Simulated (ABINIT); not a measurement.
# Beyond one shot: AgBr (Bromargyrite)

Aim: iterate the self-energy on AgBr (Bromargyrite) and follow the gap from cycle to cycle.

Main program and level: ABINIT 10.8.3; PBE and many-body steps on it, plane waves.

## Step 1: Starting point

It takes space group Fm-3m (No. 225, cubic). The conventional cell has a = 5.774 Å, b = 5.774 Å, c = 5.774 Å, α = 90.00°, β = 90.00°, γ = 90.00°. Ag has 6 Br at 2.89 Å nearest. Nearest to Br lie 6 Ag at 2.89 Å. Farther neighbours and most contacts between anions are not listed.

The cell and positions come from the Crystallography Open Database and are kept as given unless a step says otherwise.

## Step 2: Empty states on the mesh, 4×4×4 mesh, 99 bands

This step: ABINIT 10.8.3; DFT, PBE, plane waves, norm-conserving pseudopotentials.

The sums over transitions need many empty states on a uniform mesh; this step solves for them.

Input file run.abi:

```
acell 3*1.0 Angstrom
rprim 
  0.000000000000 2.887250000000 2.887250000000
  2.887250000000 0.000000000000 2.887250000000
  2.887250000000 2.887250000000 0.000000000000
ntypat 2
znucl 47 35
natom 2
typat 1 2
xred 
  0.000000000000 0.000000000000 0.000000000000
  0.500000000000 0.500000000000 0.500000000000
pp_dirpath "pseudos"
pseudos "Ag.upf, Br.upf"
ecut 37
ngkpt 4 4 4
nshiftk 1
shiftk 0 0 0
kptopt 1
chksymbreak 0
irdden 1
istwfk *1
nband 99
prtvol 0
optdriver 6
gwr_task "HDIAGO"
paral_kgb 0
occopt 1
indata_prefix "in"
outdata_prefix "out"
tmpdata_prefix "tmp"
```

Command:

```console
$ OMP_NUM_THREADS=1 mpirun -n 8 abinit run.abi > log
```

The log of the run:

```text
.Version 10.8.3 of ABINIT. v10.8.2 released Aug 2026.

 Symmetries : space group Fm -3 m (#225); Bravais cF (face-center cubic)
[... echo of the input left out ...]
== DATASET  1 ==================================================================
-   mpi_nproc: 8, omp_nthreads: 1 (-1 if OMP is not activated)

--- !DatasetInfo
iteration_state: {dtset: 1, }
dimensions: {natom: 2, nkpt: 8, mband: 99, nsppol: 1, nspinor: 1, nspden: 1, mpw: 3512, }
cutoff_energies: {ecut:  37.0, pawecutdg:  -1.0, }
[...]
Indirect band gap semiconductor
 Fundamental gap:     0.676 (eV)
   VBM:     4.662 (eV) at k: [ 5.0000E-01,  0.0000E+00,  0.0000E+00]
   CBM:     5.338 (eV) at k: [ 0.0000E+00,  0.0000E+00,  0.0000E+00]
 Direct gap:         2.544 (eV) at k: [ 0.0000E+00,  0.0000E+00,  0.0000E+00]

== END DATASET(S) ==============================================================
================================================================================

 -outvars: echo values of variables after computation  --------
           etotal      0.0000000000E+00
            nband          99
             nkpt           8
          spgroup         225
 [... the other variables as echoed above ...]

 Calculation completed.
```

It took 31 s on 8 MPI ranks of Arm Neoverse V2, shared host; peak memory 5.7 GiB; 4.1 min of CPU time.

This step gave:

- gap: 0.6764 eV
- k of the valence top: 0.5, 0, 0
- k of the conduction bottom: 0, 0, 0
- least direct gap: 2.544 eV
- k points computed: 8
- lowest point of the top converged band, above the valence top: 72.4333 eV

On this mesh the gap is 0.676 eV.

The density comes from a self-consistent run that is not shown.

## Step 3: Screening, 4×4×4 mesh, 91 bands, screening to 136.1 eV

The RPA dielectric matrix is built and inverted for each q.

This step: RPA screening on PBE, plane waves, norm-conserving pseudopotentials.

Edit run.abi of step 2 so:

```diff
@@ -20,10 +20,11 @@
 chksymbreak 0
-irdden 1
 istwfk *1
-nband 99
-prtvol 0
-optdriver 6
-gwr_task "HDIAGO"
-paral_kgb 0
 occopt 1
+irdwfk 1
+optdriver 3
+nband 91
+ecuteps 5
+inclvkb 2
+awtr 1
+symchi 1
 indata_prefix "in"
```

The log of the run:

```text
.Version 10.8.3 of ABINIT. v10.8.2 released Aug 2026.

 Symmetries : space group Fm -3 m (#225); Bravais cF (face-center cubic)
[... echo of the input left out ...]
== DATASET  1 ==================================================================
-   mpi_nproc: 8, omp_nthreads: 1 (-1 if OMP is not activated)

--- !DatasetInfo
iteration_state: {dtset: 1, }
dimensions: {natom: 2, nkpt: 8, mband: 91, nsppol: 1, nspinor: 1, nspden: 1, mpw: 3512, }
cutoff_energies: {ecut:  37.0, pawecutdg:  -1.0, }
electrons: {nelect:   2.60000000E+01, charge:   0.00000000E+00, occopt:   1.00000000E+00, tsmear:   1.00000000E-02, }

 SCREENING: Calculation of the susceptibility and dielectric matrices

 Based on a program developped by R.W. Godby, V. Olevano, G. Onida, and L. Reining.
 Incorporated in ABINIT by V. Olevano, G.-M. Rignanese, and M. Torrent.
.Using double precision arithmetic ; gwpc =  8

[... cell and pseudopotentials left out ...]
--------------------------------------------------------------------------------

 ==== K-mesh for the wavefunctions ====
 Number of points in the irreducible wedge :     8
[... list of points left out ...]
 Together with 48 symmetry operations and time-reversal symmetry
 yields    64 points in the full Brillouin Zone.

 ==== Q-mesh for the screening function ====
 Number of points in the irreducible wedge :     8
[... list of points left out ...]
 Together with 48 symmetry operations and time-reversal symmetry
 yields    64 points in the full Brillouin Zone.

 setmesh: FFT mesh size selected  =    30x   30x   30
          total number of points  =        27000

 vcoul_init : cutoff-mode = AUXILIARY_FUNCTION
 q-points for optical limit:   1
     1)      0.000010    0.000020    0.000030

- screening: taking advantage of time-reversal symmetry
- Maximum band index for partially occupied states nbvw = 13
- Remaining bands to be divided among processors   nbcw = 78
- Number of bands treated by each node ~9

 Number of electrons calculated from density =   26.0000; Expected =   26.0000
 average of density, n =  0.080038
 r_s =    1.4395
 omega_plasma =   27.2899 [eV]

 calculating chi0 at frequencies [eV] :
  1    0.000000E+00    0.000000E+00
  2    0.000000E+00    2.728993E+01

--------------------------------------------------------------------------------
  q-point number  1        q = ( 0.000000, 0.000000, 0.000000) [r.l.u.]
--------------------------------------------------------------------------------
[... chi0 elements left out ...]
 For q-point:  0.000010 0.000020 0.000030
  dielectric constant =   6.7310
  dielectric constant without local fields =   7.2662

  Average fulfillment of the sum rule on Im[epsilon] for q-point    1 :     62.69  [%]
[... wings left out ...]
  q-point number  2        q = ( 0.250000, 0.000000, 0.000000) [r.l.u.]
--------------------------------------------------------------------------------
[... chi0 elements left out ...]
  Average fulfillment of the sum rule on Im[epsilon] for q-point    2 :     76.87  [%]

 [... 6 further q-points ...]
```

The job ended after 11 s (8 MPI ranks; peak memory 1.4 GiB; 89 s of CPU time).

Numbers from this step:

```
ε∞ with local fields, on this mesh, along the program's q direction : 6.731
the same without local fields                                       : 7.266
plasma frequency                                                    : 27.29 eV
plane waves in the screening matrix                                 : 169
```

Local fields lower ε∞ by 7 %. On a Γ-centred mesh this coarse the value itself is usually too large, while a short band sum pulls it down.

## Step 4: G0W0

The self-energy is evaluated for the states that the input lists, and the levels follow from it, in one-shot runs by the linearised quasiparticle equation.

This step: G0W0 on PBE, plane waves, norm-conserving pseudopotentials.

Edit run.abi of step 3 so:

```diff
@@ -23,8 +23,17 @@
 irdwfk 1
-optdriver 3
+optdriver 4
 nband 91
+gwcalctyp 0
+ecutsigx 37
+symsigma 1
+nkptgw 2
+kptgw 
+  0.5000000000 0.0000000000 0.0000000000
+  0.0000000000 0.0000000000 0.0000000000
+bdgw 
+  12 15
+  11 17
 ecuteps 5
-inclvkb 2
-awtr 1
-symchi 1
+irdscr 1
+ppmodel 1
 indata_prefix "in"
```

The log of the run:

```text
.Version 10.8.3 of ABINIT. v10.8.2 released Aug 2026.

 Symmetries : space group Fm -3 m (#225); Bravais cF (face-center cubic)
[... echo of the input left out ...]
== DATASET  1 ==================================================================
-   mpi_nproc: 8, omp_nthreads: 1 (-1 if OMP is not activated)

--- !DatasetInfo
iteration_state: {dtset: 1, }
dimensions: {natom: 2, nkpt: 8, mband: 91, nsppol: 1, nspinor: 1, nspden: 1, mpw: 3512, }
cutoff_energies: {ecut:  37.0, pawecutdg:  -1.0, }
electrons: {nelect:   2.60000000E+01, charge:   0.00000000E+00, occopt:   1.00000000E+00, tsmear:   1.00000000E-02, }

 SIGMA: Calculation of the GW corrections

 Based on a program developped by R.W. Godby, V. Olevano, G. Onida, and L. Reining.
 Incorporated in ABINIT by V. Olevano, G.-M. Rignanese, and M. Torrent.
.Using double precision arithmetic ; gwpc =  8

[... cell and pseudopotentials left out ...]
--------------------------------------------------------------------------------

 ==== K-mesh for the wavefunctions ====
 Number of points in the irreducible wedge :     8
[... list of points left out ...]
 Together with 48 symmetry operations and time-reversal symmetry
 yields    64 points in the full Brillouin Zone.

 ==== Q-mesh for screening function ====
 Number of points in the irreducible wedge :     8
[... list of points left out ...]
 Together with 48 symmetry operations and time-reversal symmetry
 yields    64 points in the full Brillouin Zone.

 vcoul_init : cutoff-mode = AUXILIARY_FUNCTION
 q-points for optical limit:   1
     1)      0.000010    0.000020    0.000030
 setmesh: FFT mesh size selected  =    45x   45x   45
          total number of points  =        91125

 Number of electrons calculated from density =   26.0000; Expected =   26.0000
 average of density, n =  0.080038
 r_s =    1.4395
 omega_plasma =   27.2899 [eV]

 === KS Band Gaps ===
  >>>> For spin  1
   Minimum direct gap =   2.5442 [eV], located at k-point      :   0.0000  0.0000  0.0000
   Fundamental gap    =   0.6764 [eV], Top of valence bands at :   0.5000  0.0000  0.0000
                                       Bottom of conduction at :   0.0000  0.0000  0.0000
 SIGMA fundamental parameters:
 PLASMON POLE MODEL  1
 number of plane-waves for SigmaX                 3479
 number of plane-waves for SigmaC and W            169
 number of plane-waves for wavefunctions          3479
 number of bands                                    91
 number of independent spin polarizations            1
 number of spinorial components                      1
 number of k-points in IBZ                           8
 number of q-points in IBZ                           8
 number of symmetry operations                      48
 number of k-points in BZ                           64
 number of q-points in BZ                           64
 number of frequencies for dSigma/dE                 9
 frequency step for dSigma/dE [eV]                0.25
 number of omega for Sigma on real axis              0
 max omega for Sigma on real axis  [eV]           0.00
 zcut for avoiding poles [eV]                     0.10

 EPSILON^-1 parameters (SCR file):
 dimension of the eps^-1 matrix on file            169
 dimension of the eps^-1 matrix used               169
 number of plane-waves for wavefunctions          3479
 number of bands                                    91
 number of q-points in IBZ                           8
 number of frequencies                               2
 number of real frequencies                          1
 number of imag frequencies                          1

 matrix elements of self-energy operator (all in [eV])

 Perturbative Calculation

--- !SelfEnergy_ee
iteration_state: {dtset: 1, }
kpoint     : [   0.500,    0.000,    0.000, ]
spin       : 1
KS_gap     :    3.789
QP_gap     :    4.517
Delta_QP_KS:    0.728
data: !SigmaeeData |
     Band     E0 <VxcDFT>   SigX SigC(E0)      Z dSigC/dE  Sig(E)    E-E0       E
       12   4.662 -19.756 -24.013   3.549   0.798  -0.253 -20.321  -0.565   4.097
       13   4.662 -19.756 -24.013   3.549   0.798  -0.253 -20.321  -0.565   4.097
       14   8.451  -8.729  -4.696  -3.837   0.832  -0.202  -8.566   0.163   8.614
       15  11.151 -13.263  -7.266  -4.893   0.798  -0.253 -12.382   0.882  12.033

--- !SelfEnergy_ee
iteration_state: {dtset: 1, }
kpoint     : [   0.000,    0.000,    0.000, ]
spin       : 1
KS_gap     :    2.544
QP_gap     :    3.645
Delta_QP_KS:    1.101
data: !SigmaeeData |
     Band     E0 <VxcDFT>   SigX SigC(E0)      Z dSigC/dE  Sig(E)    E-E0       E
       11   2.794 -13.189 -16.662   2.531   0.797  -0.254 -13.940  -0.751   2.043
       12   2.794 -13.189 -16.662   2.531   0.797  -0.254 -13.940  -0.751   2.043
       13   2.794 -13.189 -16.662   2.531   0.797  -0.254 -13.940  -0.751   2.043
       14   5.338 -10.519  -6.429  -3.666   0.826  -0.211 -10.169   0.350   5.688
       15  14.594 -11.297  -6.448  -4.234   0.817  -0.224 -10.794   0.503  15.097
       16  14.594 -11.297  -6.448  -4.234   0.817  -0.224 -10.794   0.503  15.097
       17  14.594 -11.297  -6.448  -4.234   0.817  -0.224 -10.794   0.503  15.097

== END DATASET(S) ==============================================================
================================================================================

 -outvars: echo values of variables after computation  --------
           etotal      0.0000000000E+00
            nband          91
             nkpt           8
          spgroup         225
 [... the other variables as echoed above ...]

 Calculation completed.
```

Run time: 4.2 s. Hardware: 8 MPI ranks; peak memory 1.3 GiB; 33 s of CPU time.

This step gave:

| Property | Result |
| --- | --- |
| G0W0 gap on the points computed | 1.591 eV |
| starting gap on the mesh | 0.6764 eV |
| k of the valence top | 0.5, 0, 0 |
| k of the conduction bottom | 0, 0, 0 |
| Z at the valence top | 0.798 |
| Z at the conduction bottom | 0.826 |
| least direct G0W0 gap on the computed points | 3.645 eV |

The gap on the mesh goes from 0.68 eV to 1.59 eV, a correction of +0.91 eV.

## Step 5: QSGW, cycle 1

This step: QSGW on PBE, plane waves, norm-conserving pseudopotentials.

Edit run.abi of step 4 so:

```diff
@@ -25,12 +25,24 @@
 nband 91
-gwcalctyp 0
+gwcalctyp 28
 ecutsigx 37
-symsigma 1
-nkptgw 2
+symsigma 0
+nkptgw 8
 kptgw 
+  0.0000000000 0.0000000000 0.0000000000
+  0.2500000000 0.0000000000 0.0000000000
   0.5000000000 0.0000000000 0.0000000000
-  0.0000000000 0.0000000000 0.0000000000
+  0.2500000000 0.2500000000 0.0000000000
+  0.5000000000 0.2500000000 0.0000000000
+  -0.2500000000 0.2500000000 0.0000000000
+  0.5000000000 0.5000000000 0.0000000000
+  -0.2500000000 0.5000000000 0.2500000000
 bdgw 
-  12 15
-  11 17
+  6 21
+  6 21
+  6 21
+  6 21
+  6 21
+  6 21
+  6 21
+  6 21
 ecuteps 5
```

The log of the run:

```text
.Version 10.8.3 of ABINIT. v10.8.2 released Aug 2026.

 Symmetries : space group Fm -3 m (#225); Bravais cF (face-center cubic)
[... echo of the input left out ...]
== DATASET  1 ==================================================================
-   mpi_nproc: 8, omp_nthreads: 1 (-1 if OMP is not activated)

--- !DatasetInfo
iteration_state: {dtset: 1, }
dimensions: {natom: 2, nkpt: 8, mband: 91, nsppol: 1, nspinor: 1, nspden: 1, mpw: 3512, }
cutoff_energies: {ecut:  37.0, pawecutdg:  -1.0, }
electrons: {nelect:   2.60000000E+01, charge:   0.00000000E+00, occopt:   1.00000000E+00, tsmear:   1.00000000E-02, }

 SIGMA: Calculation of the GW corrections

 Based on a program developped by R.W. Godby, V. Olevano, G. Onida, and L. Reining.
 Incorporated in ABINIT by V. Olevano, G.-M. Rignanese, and M. Torrent.
.Using double precision arithmetic ; gwpc =  8

[... cell and pseudopotentials left out ...]
--------------------------------------------------------------------------------

 ==== K-mesh for the wavefunctions ====
 Number of points in the irreducible wedge :     8
[... list of points left out ...]
 Together with 48 symmetry operations and time-reversal symmetry
 yields    64 points in the full Brillouin Zone.

 ==== Q-mesh for screening function ====
 Number of points in the irreducible wedge :     8
[... list of points left out ...]
 Together with 48 symmetry operations and time-reversal symmetry
 yields    64 points in the full Brillouin Zone.

 vcoul_init : cutoff-mode = AUXILIARY_FUNCTION
 q-points for optical limit:   1
     1)      0.000010    0.000020    0.000030
 setmesh: FFT mesh size selected  =    45x   45x   45
          total number of points  =        91125

 Number of electrons calculated from density =   26.0000; Expected =   26.0000
[...]
spin       : 1
KS_gap     :    3.880
QP_gap     :    5.504
Delta_QP_KS:    1.624
data: !SigmaeeData |
     Band     E_DFT   <VxcDFT>   E(N-1)  <Hhartree>   SigX  SigC[E(N-1)]    Z     dSigC/dE  Sig[E(N)]  DeltaE  E(N)_pert E(N)_diago
[...]
--- !SelfEnergy_ee
iteration_state: {dtset: 1, }
kpoint     : [  -0.250,    0.500,    0.250, ]
spin       : 1
KS_gap     :    5.243
QP_gap     :    6.872
Delta_QP_KS:    1.629
data: !SigmaeeData |
     Band     E_DFT   <VxcDFT>   E(N-1)  <Hhartree>   SigX  SigC[E(N-1)]    Z     dSigC/dE  Sig[E(N)]  DeltaE  E(N)_pert E(N)_diago
[...]
20    19.547   -10.513    19.547    30.060    -4.454    -5.267     1.000     0.000    -9.721     0.792    20.339    20.339
       21    20.444   -12.150    20.444    32.593    -5.967    -5.359     1.000     0.000   -11.326     0.824    21.268    21.275

 New Fermi energy :        1.785376E-01 Ha ,    4.858254E+00 eV

 === QP Band Gaps ===
  >>>> For spin  1
   Minimum direct gap =   3.9096 [eV], located at k-point      :   0.0000  0.0000  0.0000
   Fundamental gap    =   1.8071 [eV], Top of valence bands at :   0.5000  0.0000  0.0000
                                       Bottom of conduction at :   0.0000  0.0000  0.0000

 writing QP data on file : out_QPS

 Convergence of QP corrections
 >>>>> For spin  1 <<<<<
.  kptgw no:  1; Maximum DeltaE = (   0.000   0.000) for band index:  1
.  kptgw no:  2; Maximum DeltaE = (   0.651   0.000) for band index:  3
.  kptgw no:  3; Maximum DeltaE = (   0.575   0.001) for band index:  1
[...]
.  kptgw no:  7; Maximum DeltaE = (   0.585  -0.000) for band index:  1
.  kptgw no:  8; Maximum DeltaE = (   0.682   0.004) for band index:  2

== END DATASET(S) ==============================================================
================================================================================

 -outvars: echo values of variables after computation  --------
           etotal      0.0000000000E+00
            nband          91
             nkpt           8
          spgroup         225
 [... the other variables as echoed above ...]

 Calculation completed.
```

Wall time 72 s (8 MPI ranks); peak memory 2.9 GiB; 9.6 min of CPU time.

This step gave:

```yaml
quasiparticle_gap_on_the_mesh: 1.807 eV
gap_of_the_density_functional_on_the_mesh: 0.6764 eV
k_of_the_valence_top: 0.5, 0, 0
k_of_the_conduction_bottom: 0, 0, 0
z_at_the_valence_top: 1
z_at_the_conduction_bottom: 1
least_direct_quasiparticle_gap_on_the_computed_points: 3.910 eV
```

Against G0W0 in ABINIT (4×4×4 mesh, 91 bands, screening to 136.1 eV, Godby-Needs plasmon pole), the gap moves by +0.216 eV.

(Continued in part 2 of 3.)

[Paths, hosts, dates, memory and timing lines, banners, echoed tables and standing remarks are left out of the program output.]

[Logs are printed without paths, hosts, clocks, repeated set-up lines and the standing remarks that a program may print on its own settings, such as how far it seeks lower states.]

[Runs of the session that timed out or met a known fault of the program may be left out.]

[Hosts, paths, dates, database ids (printed as entryN), source tags and the programs' standing remarks are cut or masked in the printed files.]

[G0W0 gaps are taken among the corrected bands and points alone; a level outside them can change the order at an edge.]

[Where the unnamed code stands beside ABINIT at settings called matched, ABINIT's density can come from a denser mesh and the files from another edition; pairs whose starting gaps differed by over 0.03 eV were left out, so agreement reads better than it is.]
